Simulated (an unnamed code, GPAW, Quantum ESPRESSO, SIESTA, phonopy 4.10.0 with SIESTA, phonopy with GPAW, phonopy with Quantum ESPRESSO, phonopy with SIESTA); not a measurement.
# WC (Qusongite): frozen phonons in the unit cell, part 2 of 2

Wanted: relaxed cell and Γ modes of WC (Qusongite), from more than one program.

Quantum ESPRESSO 7.5; DFT LDA, scalar-relativistic, plane waves, JTH PAW pseudopotentials (first level; the others are named where they enter).

So far, highest optical zone-centre mode (no LO-TO term) (cm⁻¹): step 5 (force constants by phonopy, Quantum ESPRESSO LDA (own cell)) 631; step 8 (from forces to phonons, GPAW LDA (own cell)) 632.

## 10. Displaced cells, SIESTA LDA TZP

Strictly confined atomic orbitals (TZP) keep the basis small; forces then carry an error of the basis and a ripple from the real-space grid.

This step: DFT LDA, numerical atomic orbitals (TZP), PseudoDojo norm-conserving pseudopotentials converted to PSML (SIESTA 5.4.2).

Contents of forces.py:

```python
import os
import numpy as np
from ase.io import read, write
from ase.units import Rydberg
from ase.calculators.siesta import Siesta
from ase.calculators.siesta.parameters import Species
from glob import glob

def calculator(label):
    return Siesta(label='siesta', directory=label, command='mpirun -n 4 siesta < PREFIX.fdf > PREFIX.out', xc='PW92', basis_set='TZP',
                  energy_shift=0.002 * Rydberg, mesh_cutoff=800 * Rydberg, spin='non-polarized', pseudo_path=os.path.abspath('pseudo'), symlink_pseudos=True,
                  species=[Species(symbol=e, basis_set='TZP', pseudopotential=e + '.psml') for e in ['W', 'C']],
                  fdf_arguments={'kgrid.MonkhorstPack': ['18 0 0 0.0', '0 18 0 0.0', '0 0 14 0.0'], 'SCF.DM.Tolerance': 1e-6, 'MaxSCFIterations': 200, 'SCF.MustConverge': True,
                                 'ElectronicTemperature': '0.1 eV', 'SCF.Mixer.Weight': 0.2, 'SCF.Mixer.History': 8, 'Diag.ParallelOverK': True,
                                 'Grid.CellSampling': ['0.5 0.5 0.0', '0.5 0.0 0.5', '0.0 0.5 0.5']})

forces = []
for name in sorted(glob('POSCAR-*')):
    atoms = read(name, format='vasp')
    atoms.calc = calculator(name.replace('POSCAR', 'disp'))
    forces.append(atoms.get_forces())
    print(name, 'energy', round(atoms.get_potential_energy(), 6), 'eV  largest force', round(float(abs(forces[-1]).max()), 5), 'eV/A', flush=True)
np.save('forces.npy', np.array(forces))
```

Contents of POSCAR:

```
W  C 
 1.0000000000000000
     2.8843204351873668    0.0000000000000000    0.0000000000000000
    -1.4421602175936834    2.4978947695268472    0.0000000000000000
     0.0000000000000000    0.0000000000000000    2.8120297999999999
 W   C  
   1   1
Direct
  0.0000000000000000  0.0000000000000000  0.0000000000000000
  0.6666666666666666  0.3333333333333333  0.4999999999999999
```

Contents of displace.py:

```python
import phonopy
from phonopy.interface.calculator import read_crystal_structure, write_supercells_with_displacements

cell, info = read_crystal_structure('POSCAR', interface_mode='vasp')
ph = phonopy.Phonopy(cell, supercell_matrix=[1, 1, 1], primitive_matrix='P')
ph.generate_displacements(distance=0.02)
write_supercells_with_displacements('vasp', ph.supercell, ph.supercells_with_displacements)
ph.save('phonopy_disp.yaml')
print(len(ph.supercells_with_displacements), 'displaced supercells of', len(ph.supercell), 'atoms')
```

Started as:

```
$ python displace.py
$ python forces.py
```

Log:

```text
POSCAR-001 energy -2230.131001 eV  largest force 0.25076 eV/A
POSCAR-002 energy -2230.130998 eV  largest force 0.25097 eV/A
```

Numbers from this step:

```yaml
net_force_left_over_by_displaced_cell: 4.50e-4, 2.90e-4 eV/Å
```

The largest force component is 0.25 eV/Å.

## 11. From forces to phonons, SIESTA LDA TZP

Contents of phonons.py:

```python
import numpy as np
import phonopy

ph = phonopy.load('phonopy_disp.yaml', produce_fc=False, is_nac=False)
f = np.load('forces.npy')
ph.forces = f - f.mean(axis=1, keepdims=True)
ph.produce_force_constants()
ph.symmetrize_force_constants()
ph.run_qpoints([[0, 0, 0]])
print('THz', np.round(ph.qpoints.frequencies[0], 3))
ph.set_irreps([0, 0, 0], degeneracy_tolerance=0.05)
ph.show_irreps()
```

Started as:

```
$ python phonons.py
```

Log:

```text
THz [-0.     0.     0.    18.393 19.481 19.481]

-------------------------------
  Irreducible representations
-------------------------------
q-point: [0. 0. 0.]
Point group: -6m2
Point group at q-point: -6m2

Original rotation matrices:

     1         2         3         4         5         6
 --------  --------  --------  --------  --------  --------
  1  0  0  -1  1  0   0 -1  0   1  0  0  -1  1  0   0 -1  0
  0  1  0  -1  0  0   1 -1  0   0  1  0  -1  0  0   1 -1  0
  0  0  1   0  0 -1   0  0  1   0  0 -1   0  0  1   0  0 -1

     7         8         9        10        11        12
 --------  --------  --------  --------  --------  --------
[...]
Transformation matrix:

 1.000 -0.000  0.000
 0.000  1.000  0.000
 0.000  0.000  1.000

Rotation matrices after transformation matrix:

     E        S3        C3        sgh       C3        S3
 --------  --------  --------  --------  --------  --------
[...]
C'2       sgv       C'2       sgv       C'2       sgv
 --------  --------  --------  --------  --------  --------
[...]
-1  0  0   1 -1  0   0  1  0  -1  0  0   1 -1  0   0  1  0
  0  0 -1   0  0  1   0  0 -1   0  0  1   0  0 -1   0  0  1

Character table:

  1 (   0.000): Not found. Try adjusting tolerance value in IRREPS.
    ( 3,   0.0) ( 2, 180.0) ( 0,   0.0) ( 1,   0.0) ( 0,   0.0) ( 2, 180.0)
    ( 1, 180.0) ( 1,   0.0) ( 1, 180.0) ( 1,   0.0) ( 1, 180.0) ( 1,   0.0)

  4 (  18.393): A2''
    ( 1,   0.0) ( 1, 180.0) ( 1,   0.0) ( 1, 180.0) ( 1,   0.0) ( 1, 180.0)
    ( 1, 180.0) ( 1,   0.0) ( 1, 180.0) ( 1,   0.0) ( 1, 180.0) ( 1,   0.0)

  5 (  19.481): E'
    ( 2,   0.0) ( 1, 180.0) ( 1, 180.0) ( 2,   0.0) ( 1, 180.0) ( 1, 180.0)
    ( 0,   0.0) ( 0,   0.0) ( 0,   0.0) ( 0,   0.0) ( 0,   0.0) ( 0,   0.0)
```

Worked out from the results:

```yaml
highest_optical_zone_centre_mode_no_lo_to_term: 649.8 cm⁻¹
lowest_optical_zone_centre_mode: 613.5 cm⁻¹
```

No LO-TO term; unit eigenvectors of the mass-weighted matrix. The modes at Γ (shares of kinetic energy by element, %):

| mode | frequency (cm⁻¹) | W % | C % |
| --- | --- | --- | --- |
| 1 | 0.0 | 94 | 6 |
| 2 | 0.0 | 94 | 6 |
| 3 | 0.0 | 94 | 6 |
| 4 | 613.5 | 6 | 94 |
| 5 | 649.8 | 6 | 94 |
| 6 | 649.8 | 6 | 94 |

Displacements in mode 4 (613.5 cm⁻¹), the largest set to 1:
```
W1   0.00  0.00 -0.07
C2   0.00  0.00  1.00
```

Displacements in mode 5 (649.8 cm⁻¹), the largest set to 1:
```
W1  -0.07  0.00  0.00
C2   1.00  0.00  0.00
```

The highest optical mode goes from 631 cm⁻¹ in the first level to 650 cm⁻¹ in the same cell.

## 12. The two compared: Quantum ESPRESSO LDA JTH PAW 50 (own cell) and SIESTA LDA TZP

Modes are paired by rank here, not by symmetry.

Worked out from the results:

- root-mean-square difference: 17.39 cm⁻¹
- largest difference: 19.03 cm⁻¹

Mode numbers are those of the first run; the acoustic modes at Γ are left out. Frequencies side by side, by row:

| q (reciprocal lattice) | mode | Quantum ESPRESSO LDA JTH PAW 50 (own cell) (cm⁻¹) | SIESTA LDA TZP (cm⁻¹) |
| --- | --- | --- | --- |
| 0 0 0 | 4 | 600 | 613.5 |
| 0 0 0 | 5 | 630.8 | 649.8 |
| 0 0 0 | 6 | 630.8 | 649.8 |

The largest difference on the solved modes is 19.0 cm⁻¹, 3.0 % of the first level's highest frequency, between 631 and 650 cm⁻¹ as paired by rank.

## 13. Forces on displaced atoms, SIESTA LDA SZP

Strictly confined atomic orbitals (SZP) keep the basis small; forces then carry an error of the basis and a ripple from the real-space grid.

This step: DFT LDA, numerical atomic orbitals (SZP), PseudoDojo norm-conserving pseudopotentials converted to PSML (SIESTA 5.4.2).

forces.py: that of step 10 with these lines changed.

```diff
@@ -9,5 +9,5 @@
 def calculator(label):
-    return Siesta(label='siesta', directory=label, command='mpirun -n 4 siesta < PREFIX.fdf > PREFIX.out', xc='PW92', basis_set='TZP',
+    return Siesta(label='siesta', directory=label, command='mpirun -n 4 siesta < PREFIX.fdf > PREFIX.out', xc='PW92', basis_set='SZP',
                   energy_shift=0.002 * Rydberg, mesh_cutoff=800 * Rydberg, spin='non-polarized', pseudo_path=os.path.abspath('pseudo'), symlink_pseudos=True,
-                  species=[Species(symbol=e, basis_set='TZP', pseudopotential=e + '.psml') for e in ['W', 'C']],
+                  species=[Species(symbol=e, basis_set='SZP', pseudopotential=e + '.psml') for e in ['W', 'C']],
                   fdf_arguments={'kgrid.MonkhorstPack': ['18 0 0 0.0', '0 18 0 0.0', '0 0 14 0.0'], 'SCF.DM.Tolerance': 1e-6, 'MaxSCFIterations': 200, 'SCF.MustConverge': True,
```

POSCAR is that of step 10.

displace.py is that of step 10.

Started as:

```
$ python displace.py
$ python forces.py
```

Log:

```text
POSCAR-001 energy -2229.806242 eV  largest force 0.25515 eV/A
POSCAR-002 energy -2229.806247 eV  largest force 0.25548 eV/A
```

Worked out from the results:

```yaml
net_force_left_over_by_displaced_cell: 2.50e-4, 3.10e-4 eV/Å
```

The largest force component is 0.26 eV/Å.

## 14. From forces to phonons, SIESTA LDA SZP

phonons.py is that of step 11.

Started as:

```
$ python phonons.py
```

Log:

```text
THz [-0.     0.     0.    18.357 19.655 19.655]

-------------------------------
  Irreducible representations
-------------------------------
q-point: [0. 0. 0.]
Point group: -6m2
Point group at q-point: -6m2

Original rotation matrices:

     1         2         3         4         5         6
 --------  --------  --------  --------  --------  --------
  1  0  0  -1  1  0   0 -1  0   1  0  0  -1  1  0   0 -1  0
  0  1  0  -1  0  0   1 -1  0   0  1  0  -1  0  0   1 -1  0
  0  0  1   0  0 -1   0  0  1   0  0 -1   0  0  1   0  0 -1

     7         8         9        10        11        12
 --------  --------  --------  --------  --------  --------
[...]
Transformation matrix:

 1.000 -0.000  0.000
 0.000  1.000  0.000
 0.000  0.000  1.000

Rotation matrices after transformation matrix:

     E        S3        C3        sgh       C3        S3
 --------  --------  --------  --------  --------  --------
[...]
C'2       sgv       C'2       sgv       C'2       sgv
 --------  --------  --------  --------  --------  --------
[...]
-1  0  0   1 -1  0   0  1  0  -1  0  0   1 -1  0   0  1  0
  0  0 -1   0  0  1   0  0 -1   0  0  1   0  0 -1   0  0  1

Character table:

  1 (  -0.000): Not found. Try adjusting tolerance value in IRREPS.
    ( 3,   0.0) ( 2, 180.0) ( 0,   0.0) ( 1,   0.0) ( 0,   0.0) ( 2, 180.0)
    ( 1, 180.0) ( 1,   0.0) ( 1, 180.0) ( 1,   0.0) ( 1, 180.0) ( 1,   0.0)

  4 (  18.357): A2''
    ( 1,   0.0) ( 1, 180.0) ( 1,   0.0) ( 1, 180.0) ( 1,   0.0) ( 1, 180.0)
    ( 1, 180.0) ( 1,   0.0) ( 1, 180.0) ( 1,   0.0) ( 1, 180.0) ( 1,   0.0)

  5 (  19.655): E'
    ( 2,   0.0) ( 1, 180.0) ( 1, 180.0) ( 2,   0.0) ( 1, 180.0) ( 1, 180.0)
    ( 0,   0.0) ( 0,   0.0) ( 0,   0.0) ( 0,   0.0) ( 0,   0.0) ( 0,   0.0)
```

Worked out from the results:

```yaml
highest_optical_zone_centre_mode_no_lo_to_term: 655.6 cm⁻¹
lowest_optical_zone_centre_mode: 612.3 cm⁻¹
```

No LO-TO term; unit eigenvectors of the mass-weighted matrix. Modes at Γ, with each element's share of the kinetic energy:

| mode | frequency (cm⁻¹) | W % | C % |
| --- | --- | --- | --- |
| 1 | 0.0 | 94 | 6 |
| 2 | 0.0 | 94 | 6 |
| 3 | 0.0 | 94 | 6 |
| 4 | 612.3 | 6 | 94 |
| 5 | 655.6 | 6 | 94 |
| 6 | 655.6 | 6 | 94 |

The highest optical mode goes from 631 cm⁻¹ in the first level to 656 cm⁻¹ in the same cell.

## 15. Side by side: Quantum ESPRESSO LDA JTH PAW 50 (own cell) and SIESTA LDA SZP

Modes are paired by rank here, not by symmetry.

Numbers from this step:

- root-mean-square difference: 21.48 cm⁻¹
- largest difference: 24.82 cm⁻¹

Mode numbers are those of the first run; the acoustic modes at Γ are left out. Frequencies side by side, by row:

| q (reciprocal lattice) | mode | Quantum ESPRESSO LDA JTH PAW 50 (own cell) (cm⁻¹) | SIESTA LDA SZP (cm⁻¹) |
| --- | --- | --- | --- |
| 0 0 0 | 4 | 600 | 612.3 |
| 0 0 0 | 5 | 630.8 | 655.6 |
| 0 0 0 | 6 | 630.8 | 655.6 |

The largest difference on the solved modes is 24.8 cm⁻¹, 3.9 % of the first level's highest frequency, between 631 and 656 cm⁻¹ as paired by rank.

## 16. All levels side by side

Results are set side by side.

Optical modes at the zone centre, no LO-TO term. Levels:

| level | volume (Å³/atom) | highest (cm⁻¹) | median (cm⁻¹) | lowest optical (cm⁻¹) | imaginary modes |
| --- | --- | --- | --- | --- | --- |
| Quantum ESPRESSO LDA JTH PAW 50 (own cell) | 10.13 | 630.8 | 630.8 | 600 | 0 |
| GPAW LDA 650 (own cell) | 10.08 | 631.9 | 631.9 | 600.4 | 0 |
| SIESTA LDA TZP | 10.13 | 649.8 | 649.8 | 613.5 | 0 |
| SIESTA LDA SZP | 10.13 | 655.6 | 655.6 | 612.3 | 0 |

The highest mode spans 630.8 to 655.6 cm⁻¹ over the rows.

## 17. Summary of results

| Quantity | Value |
| --- | --- |
| space group after relaxation | P-6m2 |
| highest and lowest optical mode, Quantum ESPRESSO LDA JTH PAW 50 (own cell) | 631 and 600 cm⁻¹ |
| highest and lowest optical mode, GPAW LDA 650 (own cell) | 632 and 600 cm⁻¹ |
| highest and lowest optical mode, SIESTA LDA TZP | 650 and 614 cm⁻¹ |
| highest and lowest optical mode, SIESTA LDA SZP | 656 and 612 cm⁻¹ |
| highest optical zone-centre mode (no LO-TO term) (first level) | 630.8 cm⁻¹ |

In words: With Quantum ESPRESSO LDA the optical modes of WC (Qusongite) at the zone centre run from 600 to 631 cm⁻¹, so it is stable at Γ. In the first level's cell, SIESTA LDA TZP misses Quantum ESPRESSO LDA JTH PAW 50 by 2.8 %, and SIESTA LDA SZP, the farthest, misses it by 3.4 % of its highest frequency (root mean square). Each in its own relaxed cell, GPAW LDA 650 misses Quantum ESPRESSO LDA JTH PAW 50 by 0.15 % of its highest frequency (root mean square). Of the further levels SIESTA LDA TZP and SIESTA LDA SZP stand closest, 0.76 % apart by the same measure, nearer to each other than either is to the first. Where modes are paired by rank, a crossing of modes can hide larger changes than these shares show. No row of the table has an imaginary mode at the zone centre; other wavevectors were not solved. These are harmonic frequencies at zero temperature: anharmonic shifts and linewidths and thermal expansion are left out. Spin-orbit coupling is left out, which can matter for the heavy elements here. In a metal the frequencies hang on the k mesh and the smearing, most of all near Kohn anomalies. The unnamed code's run uses PAW files made for PBE under another functional. The electrons are smeared by 0.1 eV in the forces, which acts like an electron temperature; in a metal or semimetal, modes can move by several per cent with it and with the k mesh.

[Host names and launcher messages were left out of these logs when they were recorded.]

[Logs are printed without paths, hosts, clocks, repeated set-up lines and the standing remarks that a program may print on its own settings, such as how far it seeks lower states.]

[Hosts, paths, dates, database ids (printed as entryN), source tags and the programs' standing remarks are cut or masked in the printed files.]
